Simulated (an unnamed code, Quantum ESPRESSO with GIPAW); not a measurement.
# Polymorphs of BaTiO3 and their 137Ba parameters

All values are calculated: GIPAW with PBEsol, plane-wave PAW files from pslibrary 1.0.0 recipes, without spin-orbit coupling and without the macroscopic shape term, which differs by a few ppm between crystals (Quantum ESPRESSO with GIPAW, a patched development version); field gradients by the unnamed code, PAW set soft_1.

The cells are database entries; some may be high-pressure or high-temperature forms.

3 structures of BaTiO3 from crystal databases, some of which may be hypothetical or stable only far from ambient conditions:

```
form             space group  atoms in the primitive cell     its edges (Å)       geometry        Ba sites
   A                  P4/mmm                            5  4.00, 4.00, 4.02       as given  BaO12 (1 atom)
   B  Amm2 (Barioperovskite)                            5  3.99, 4.02, 4.02  atoms relaxed  BaO12 (1 atom)
   C                     R3m                            5  4.00, 4.00, 4.00  atoms relaxed  BaO12 (1 atom)
```

One of them gives these 137Ba lines:

```
σ_iso (ppm)  relative area  span (ppm)  |C_Q| (MHz)   η_Q
       4782              1          42         1.76  0.00
```

Simulated spectrum: 137Ba fast MAS, 23.5 T (111.9 MHz), central transition to second order, lines broadened by 3 ppm; the axis counts ppm from the isotropic position of the most shielded site, as −Δσ; rigid lattice, with dipolar and J couplings and satellite transitions left out.

offset (ppm), intensity and a bar:
```
     10.3       0.00 
      9.1       0.00 
      7.9       0.01 
      6.7       0.01 
      5.6       0.01 
      4.5       0.01 
      3.3       0.02 #
      2.2       0.03 #
      1.0       0.05 ##
     -0.2       0.18 #####
     -1.3       0.49 ###############
     -2.5       0.91 ###########################
     -3.3       1.00 ##############################
     -3.7       0.98 ##############################
     -4.9       0.86 ##########################
     -6.0       0.79 ########################
     -7.2       0.81 ########################
     -8.4       0.87 ##########################
     -8.5       0.87 ##########################
     -9.5       0.78 #######################
    -10.7       0.47 ##############
    -11.8       0.23 #######
    -12.9       0.15 ####
    -14.1       0.11 ###
    -15.3       0.07 ##
    -16.5       0.04 #
    -17.6       0.02 #
    -18.8       0.01 
    -20.0       0.01 
    -21.1       0.00 
    -22.3       0.00 
    -23.5       0.00 
    -24.6       0.00 
    -25.8       0.00 
    -27.0       0.00 
    -28.1       0.00
```

Most prominent maxima (ppm: height): -3.3: 1.00, -8.5: 0.87.

Q: Which of the structures gives this set of lines?

Form C (R3m). The calculated lines of all forms:

```
form  σ_iso (ppm)  relative area  span (ppm)  |C_Q| (MHz)   η_Q
   A         4770              1          11         0.38  0.00
   B         4784              1          40         2.95  0.45
   C         4782              1          42         1.76  0.00
```

What tells it apart: from A, the quadrupolar coupling (1.76 against 0.38 MHz, means over sites by area); from B, the quadrupolar coupling (1.76 against 2.95 MHz, means over sites by area).

Measured cost of this study's runs, whether or not they are used above (PBEsol, BaTiO3, 5 atoms, k-mesh 7×7×7), on shared hosts:

| program | run | cutoff | hardware | runs | wall time |
| --- | --- | --- | --- | --- | --- |
| unnamed code | SCF and fields at the nuclei | 420 eV | 4 threads of Arm Neoverse V1 | 2 | 1.3 to 5.3 s each |
| unnamed code | SCF and fields at the nuclei | 420 eV | 4 threads of Arm Neoverse V2 | 1 | 3.9 s |

Each time is that of one step. Some steps read the files of earlier runs, which need not all be listed here.

[Logs are printed without paths, hosts, clocks, repeated set-up lines and the standing remarks that a program may print on its own settings, such as how far it seeks lower states.]

[Hosts, paths, dates, database ids (printed as entryN), source tags and the programs' standing remarks are cut or masked in the printed files.]

[This study's Quantum ESPRESSO runs used a patched development version (8.0dev).]
